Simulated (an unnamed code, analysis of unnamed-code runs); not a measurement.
# Al2ZnS4 (Fd-3m): Al_i (4-fold void), q = +1, part 2 of 2

Wanted: the geometry of Al_i (4-fold void) at charge +1 in Al2ZnS4 (Fd-3m), and the states that it brings. We take a cell of 56 host atoms with 1 Al put in.

unnamed code; plane-wave PAW DFT, PBEsol; relaxation and single points of a defect supercell at fixed charge in a uniform background.

So far: Set-up; Relaxation, PBEsol.

## Step 3: Single point on the relaxed structure

Level of this step: plane-wave PAW DFT, PBEsol; single point of a charged defect supercell on the structure relaxed with PBEsol; PAW set soft_1 (unnamed code).

Defect states can disperse in a cell of this size, so the energy is taken again at a 2×2×2 shifted mesh, on the relaxed structure. This run also reports how far each state near the gap is spread.

The sampling is now a 2×2×2 shifted mesh.

File qp1.point/input.yaml:

```yaml
crystal:
  checkpoint: "../qp1.relax_smeared.run"
  host: checkpoint
total_charge: 1
basis:
  ecutwfc: 420
  xc_grid: 2
hamiltonian:
  xc: pbesol
  pseudopotentials: { kind: paw, paw: { folder: soft_1 }, xc_functional: pbe }
kpoints:
  mp_grid: { grid: [2, 2, 2], shift: [0.5, 0.5, 0.5] }
scf:
  occupations: { method: fermi_dirac, width: 0.01 }
  max_iter: 80
output:
  forces: true
  eigenvalues: true
  charged_corrections:
    epsilon: 6.54
    static_epsilon: 11.03
    defect_position: [0.413281, 0.125, 0.336719]
  eigenstates: { localisation: true }
  populations: true
  band_densities: [{ bands: [v1, v1] }, { bands: [c1, c1] }]
  write_density: true
  write_potential: true
  volumetric_format: npy
checkpoint:
  read: "../qp1.relax_smeared.run"
  write: "../qp1.point.run"
  compress: false
  write_wavefunctions: false
  write_every: 100000
```

Run with:

```bash
dft run input.yaml --threads 4 --pin off --max-ram 7536MiB --backend cpu --events-out ev --progress --plain --runs-dir out
```

Numbers of over 12 decimals in the logs are rounded to 6 here.

What it wrote:

```text
[...]
crystal.checkpoint: the structure is that of <dir>, a `relax` run, at its step 7: its result, under pbesol at a charge of 1 e; 57 atoms read, 0 with a starting moment; crystal.structure_sha256 for this input is
[...]
Crystal: 57 atoms, lattice volume = 992.076 Å³
Basis set: ecut = 420 eV, 19381 PW (Γ), exchange–correlation on 144×144×144 points (8 copies of the dense FFT grid, shifted against one another)
Bands: 226, of which v1, the nominal top of the filled ones, is band 169 counted from 1 (168 counted from 0)
Symmetry: 1 space group operations
[...]
k-points: 4 of 8 (time reversal used)
[...]
Stability of the state it starts from, as read at its close in the unpolarized treatment: not read negative (Ritz values of 1 − χ₀K, real part plus size of imaginary part, from 1.1 to 1.4, by its mixing steps under no symmetry)
[...]
iter 1 solved again at ethr=6.87e-5 eV; its pass at ethr=3.10e-3 eV (dr2=2.32e-1 eV) is discarded
[...]
SCF iter   9: F=-63546.105945 eV  HF=-63546.105945 eV  |F-HF|=8.57e-8  |Δ(HF+E_count)|=   2.74e-8  Δρ=3.29e-6  dr2=6.39e-8  ethr=2.96e-11  ⟨swp⟩=18.0  Hψ=9755  notcnv=0
SCF 1 converged in 9 iterations: F = -63546.105945 eV  dr2 = 6.39e-8
[...]
SCF converged after 9 iterations
Free energy (F): -63546.105945 eV
[...]
Internal energy: -63546.105945 eV  (E = F + TS)
E sigma→0 (E₀):  -63546.105945 eV
Fermi energy:    8.687137 eV
[...]
--- Forces (eV/Å), atoms counted from 1 ---
  atom   1  Al     0.00009214    -0.10298590    -0.10287477
  atom   2  Al    -0.00052544     0.10299040     0.10330440
  [... 8 atoms left out ...]
  atom  11  Al    -0.10308835    -0.00014352     0.10336993
  [... 5 atoms left out ...]
  atom  17  Zn     0.04660259    -0.04529913     0.04435293
  [... 5 atoms left out ...]
  atom  23  Zn    -0.04414286     0.04497750    -0.04646623
  [... 1 atom left out ...]
  atom  25  S      0.02199413    -0.02268565    -0.29072024
  [... 4 atoms left out ...]
  atom  30  S     -0.02260039    -0.28900186    -0.02222438
  [... 2 atoms left out ...]
  atom  33  S      0.02186429     0.28975888     0.02256542
  [... 3 atoms left out ...]
  atom  37  S     -0.02194025     0.02222511     0.28862562
  [... 9 atoms left out ...]
  atom  47  S      0.28969995     0.02221342    -0.02205428
  [... 5 atoms left out ...]
  atom  53  S     -0.28882828    -0.02202044     0.02248438
  [... 3 atoms left out ...]
  atom  57  Al    -0.00159386     0.00010447     0.00260852
  max |Σ_I F_I| component: 5.62e-7 eV/Å
--- Charged-cell corrections in eV (Makov–Payne, q = +1.000 e, ε = 6.540 of the electrons, 11.030 with the ions) ---
[...]
E_corr1          = +0.313185  (monopole, q²α_M/2εL)
  F Makov-Payne    = n/a  (the rows are of the electrons' constant alone; dft place-levels tells what screens the charge)
[...]
--- Band table (eV) ---
[...]
[... further k-points left out ...]
--- Löwdin populations: 57 sites ---
  site symbol       q [e]
     0     Al      2.5430
     1     Al      2.5429
  [... 8 atoms left out ...]
    10     Al      2.5428
  [... 5 atoms left out ...]
    16     Zn     10.6839
  [... 5 atoms left out ...]
    22     Zn     10.6838
  [... 1 atom left out ...]
    24      S      6.3485
  [... 4 atoms left out ...]
    29      S      6.3487
  [... 2 atoms left out ...]
    32      S      6.3487
  [... 3 atoms left out ...]
    36      S      6.3488
  [... 9 atoms left out ...]
    46      S      6.3486
  [... 5 atoms left out ...]
    52      S      6.3487
  [... 3 atoms left out ...]
    56     Al      3.0084
  spilling = 0.010295 (of n_electrons = 338.000000)
--- Band densities, each state counted as filled ---
  window                                       electrons  max residual (eV)  cut levels
  bands: [v1, v1]                               2.000000             3.1e-9           0
  bands: [c1, c1]                               2.000000             2.0e-4           1
```

Wall time 87 s (4 threads of Arm Neoverse V1, shared host); peak memory 4 GiB; 5.4 min of CPU time.

Reading the cycles: dr2 is the Hartree energy of the density residual (eV), the measure of convergence; HF is the Harris–Foulkes estimate of the energy, which meets the free energy F at convergence.

Under PBEsol at a 2×2×2 shifted mesh the largest force component on this structure is 0.29 eV/Å, so it isn't at rest in these settings.

States next to the filling edge at the first k-point, on the run's own zero (eigenstates.tsv). The participation number counts the atoms that a state is spread over, of 57; bands count from 0.

```csv
spin,band,energy (eV),occupation,participation,largest share on,share
both,163,6.099,2.00,35.7,S40,0.04
both,164,6.145,2.00,28.3,S32,0.09
both,165,6.168,2.00,34.9,S31,0.05
both,166,6.250,2.00,41.7,S38,0.03
both,167,6.309,2.00,42.1,S32,0.04
both,168,8.331,2.00,16.4,Al57,0.20
both,169,9.043,0.00,42.1,Al11,0.05
both,170,9.340,0.00,41.6,Al2,0.04
both,171,9.479,0.00,30.5,Al57,0.11
both,172,9.831,0.00,42.5,Zn17,0.06
both,173,9.844,0.00,25.6,Al5,0.10
```

Under PBEsol at the first k-point of a 2×2×2 shifted mesh, the highest filled state is spread over 16 of 57 atoms, and the lowest empty one, 0.71 eV above it, is spread over 42 of 57 atoms.

Löwdin populations of the atoms near the centre, and their excess over far atoms of the same element, which can also hold differences between inequivalent host sites (the log counts sites from 0):

```
atom  distance from the centre (Å)  electrons  excess
Al57                          0.52      3.008   0.449
 S25                          2.17      6.349  -0.077
 S47                          2.17      6.349  -0.077
 S33                          2.57      6.349  -0.077
 S30                          2.58      6.349  -0.077
Zn17                          2.59     10.684  -0.005
Zn23                          2.59     10.684  -0.005
 S53                          2.92      6.349  -0.077
```

Smooth density of the highest filled band in the ac plane at fractional y = 0.125, through the centre, with atoms of Al and S within 0.45 Å of it.

Ten steps, logarithmic in the rise over the least value, from '0' (0.000 Å⁻³) to '9' (0.054 Å⁻³), each cell a mean:
```
2201322368887621222333334433
4322553367777522423544333333
4552553245555414534654333334
4553342356665424542444333334
4442331468887523431233333333
3221211468987521210012344443
2111110257886300000001245543
1111222126763100000000135543
1111234444455432110000122321
1222344456567543211001355432
0124443222233323321001345431
1024431246665202332002221122
5314532689998732553135554456
7754634799999852674467765678
8873534899899972564788875588
8755744899999972554788875578
6425742689999852552467765567
3114531368888631453034443344
1012332123443213443101123332
1011223456544444443211245543
1001123467555544321111223442
0000112233553233211111245310
0000000026886301211112355531
1000110257887520111122345432
```
Columns run along a (10.0 Å), rows up along c (10.0 Å). Atoms in or near the plane, at fractional coordinates: Al at (0.38, 0.87), Al at (0.88, 0.37), Al at (0.12, 0.63), Al at (0.63, 0.12), S at (0.38, 0.12), S at (0.89, 0.62), S at (0.37, 0.63), S at (0.87, 0.13), S at (0.13, 0.86), S at (0.63, 0.37), S at (0.12, 0.38), S at (0.62, 0.88), Al at (0.38, 0.37).

Smooth density of the lowest empty band in the ac plane at fractional y = 0.125, through the centre, with atoms of Al and S within 0.45 Å of it.

Ten steps, logarithmic in the rise over the least value, from '_' (0.06 × 1e-3 Å⁻³) to '@' (8.49 × 1e-3 Å⁻³), each cell a mean:
```
##########**==--::--==++**++++++++++++++==::::....--++**
++**##%%%%##++--::::--====--::--++**####++--..____::--==
--++########++--..____......--******####++::..____....::
==**%%##****==::::--::....::==**%%####**==----::..____..
--++##**++==--==++++==--::::==**##%%####****++--..____..
::--++++************++==----==++**##########**==::::::::
--++**%%%%@@%%##********++++++****####%%%%####++++++++==
++####%%@@@@@@%%****####%%##**######%%%%%%%%######%%##++
##%%%%##%%@@@@##++++**%%@@%%######%%%%########%%######++
%%@@@@%%%%@@@@##**%%@@@@@@%%%%%%%%%%##########%%##**++++
%%@@@@@@@@@@##++**%%@@%%####%%%%%%%%##****++**####**==++
##%%@@@@%%##++--==********##%%%%%%%%##**++========----++
**##******++==::--==**##%%%%####%%%%%%##++--::::....==++
******++%%%%**====++**##%%##**##@@@@@@##++----::__::++**
****##**@@@@##++****++**##**++%%@@%%####**++==::__..==++
==**%%@@@@%%****####**++++++++%%@@##++##****++==..__::==
==**%%@@@@%%**##%%%%##++==--==**##**++******++==....::::
==++##%%%%%%########**++==::--++**########**++::..------
++**####%%%%%%%%##**####**==++##%%@@@@@@%%**==--++**++++
****####%%%%%%%%%%%%@@@@%%++##@@@@@@@@@@@@##==++######**
######%%%%%%%%%%@@@@%%%%##++%%@@@@%%%%%%%%**++****##%%##
##%%%%%%########%%@@##**++**%%@@@@%%######++**%%########
%%%%%%####********######**##%%@@@@%%%%##**==++####****##
%%%%%%####**++======++******##%%%%##**++--::--======++##
```
Columns run along a (10.0 Å), rows up along c (10.0 Å). Atoms in or near the plane, at fractional coordinates: Al at (0.38, 0.87), Al at (0.88, 0.37), Al at (0.12, 0.63), Al at (0.63, 0.12), S at (0.38, 0.12), S at (0.89, 0.62), S at (0.37, 0.63), S at (0.87, 0.13), S at (0.13, 0.86), S at (0.63, 0.37), S at (0.12, 0.38), S at (0.62, 0.88), Al at (0.38, 0.37).

Electrostatic potential energy in the ac plane at fractional y = 0.125, through the centre, with atoms of Al and S within 0.45 Å of it. With pseudopotentials it is smooth inside the atoms' cores, unlike the true potential.

Ten even steps from '_' (-35 eV) to '@' (12 eV), each cell a mean:
```
@@@@%%%%%%@@@@@@%%##**##%%@@@@%%##++**%%@@@@@@@@@@@@@@@@
@@%%++::::++%%%%##++****++##%%**..____++%%@@@@@@@@@@@@@@
@@##..____..**%%**##@@@@****%%==__..__--%%@@@@@@@@@@@@@@
@@##..____..**%%****%%%%++##%%++..____++%%@@@@@@@@@@@@@@
@@%%++::::++%%%%##**++++**%%@@%%**++**%%@@@@@@@@@@@@@@@@
@@@@%%####%%@@@@@@%%##%%%%@@@@@@@@@@@@@@@@@@@@@@@@@@@@@@
@@%%##****%%@@@@%%##**##%%@@@@@@@@@@@@@@@@@@@@%%%%%%%%@@
%%**++##**++%%%%##::__..++%%@@@@@@@@@@@@@@@@%%++::::++%%
%%++##@@@@++##%%==__..__::%%@@@@@@@@@@@@@@@@##..____..**
%%****%%##++##%%++______--%%@@@@@@@@@@@@@@@@##..______**
%%##**++++##%%@@%%++--==##@@@@@@@@@@@@@@@@@@%%++::::++%%
@@@@%%%%%%%%@@@@@@%%%%%%%%@@@@@@@@@@@@@@@@@@@@%%%%%%%%@@
@@%%##**##%%@@@@%%##**##%%%%@@@@%%##%%%%@@@@%%##**##%%@@
%%**::____==%%%%##++****++##%%##==....++%%%%##++****++##
%%==__..__..##%%**##@@@@****%%++__..__..##%%**##@@@@****
%%**..____--##%%****%%%%++##%%**..____::##%%****%%%%++##
@@%%**==++##%%%%##**++++**%%@@%%++::--**%%%%##**++++**%%
@@@@@@@@@@@@@@@@%%%%##%%%%@@@@@@%%%%%%%%@@@@@@%%##%%%%@@
@@@@@@@@@@@@@@@@@@%%####%%@@@@%%######%%@@@@%%##++**%%@@
@@@@@@@@@@@@@@@@%%==....==%%%%##++****++##%%**..__..++%%
@@@@@@@@@@@@@@@@**__..__..**%%****@@@@****##==__..__--%%
@@@@@@@@@@@@@@@@##..____..##%%****%%%%++##%%++______==%%
@@@@@@@@@@@@@@@@%%**----**%%@@##**++++**%%@@%%**++**%%@@
@@@@@@@@@@@@@@@@@@%%%%%%%%@@@@@@%%####%%@@@@@@@@@@@@@@@@
```
Columns run along a (10.0 Å; values clipped at the 3rd and 97th percentile), rows up along c (10.0 Å). Atoms in or near the plane, at fractional coordinates: Al at (0.38, 0.87), Al at (0.88, 0.37), Al at (0.12, 0.63), Al at (0.63, 0.12), S at (0.38, 0.12), S at (0.89, 0.62), S at (0.37, 0.63), S at (0.87, 0.13), S at (0.13, 0.86), S at (0.63, 0.37), S at (0.12, 0.38), S at (0.62, 0.88), Al at (0.38, 0.37).

From the caveats of place-levels on the PBEsol run of this state at a 2×2×2 shifted mesh, each cut to its opening words:

- charge +1: it parts from the run at its places by a charge that spreads by about 3.6 Å along one vector (1.7 Å or more is wide), by its potential at epsilon 6.54, taken [...]
- charge +1: the host's ions (past the first shell or, of a walk that freed a part, those that it held) aren't shown at rest: they stand up to 0.215 Å off their sites, 1.57 [...]
- charge +1: its sublattices stand up to 0.0386 Å off the host's, which by the two runs' forces adds about +0.04 eV to its energy against the host's, and moves the band [...]
- charge +1: its displacements don't fall off away from the defect: farther atoms stand 0.073 Å off the host's places

## Step 4: Results

| Item | Value |
| --- | --- |
| charge | +1 |
| total moment | none, the run has no spin polarisation |
| energy gained in the first finished relaxation of this state as set up | 2.35 eV, from the start as set up |
| largest displacement from the places given at the start | 0.53 Å |
| neighbours of Al57 | S 2.52, S 2.52, S 2.52, S 2.52, S 2.52, S 2.52, Zn 2.53, Zn 2.53 Å |
| highest filled state at the first k-point | spread over 16 of 57 atoms |
| lowest empty state at the first k-point | 0.71 eV above it, spread over 42 of 57 atoms |

**Reading.** At charge +1 the cell relaxes by 2.35 eV from its start (a figure that depends in part on that start) in its first finished relaxation; after the last one (PBEsol) atoms stand up to 0.53 Å from the places given at the start; at the first k-point the highest filled state is spread over 16 of 57 atoms and the lowest empty one lies 0.71 eV above it. place-levels (PBEsol) holds charge +1 at 0 μB (lowest) and 2 μB (0.20 eV over the lowest), and puts (+2/+1) at 1.44 eV above the valence top, with a gap of 2.37 eV. The energy fell by 2.352 eV from the randomly displaced start; against the sites as typed, Al57 ends farthest off, by 0.53 Å, once the mean shift is taken out. Against a neutral run at the same places, place-levels reads the difference in charge as wide (3.60 Å where it is widest against the cell, wide from 1.73 Å); the carrier so read can be that of either run. Keep in mind: PBEsol makes the gap too small and tends to spread out bound carriers; force components of up to 0.29 eV/Å remain in a run at the final settings.

[Logs are printed without paths, hosts, clocks, repeated set-up lines and the standing remarks that a program may print on its own settings, such as how far it seeks lower states.]

[Hosts, paths, dates, database ids (printed as entryN), source tags and the programs' standing remarks are cut or masked in the printed files.]

[A defect's name tells the site on which it was built; relaxed atoms can leave that site.]

[For some hosts the program warned that the k-mesh of the response run may be too coarse for force constants and the static dielectric constant; such warnings are not shown here.]
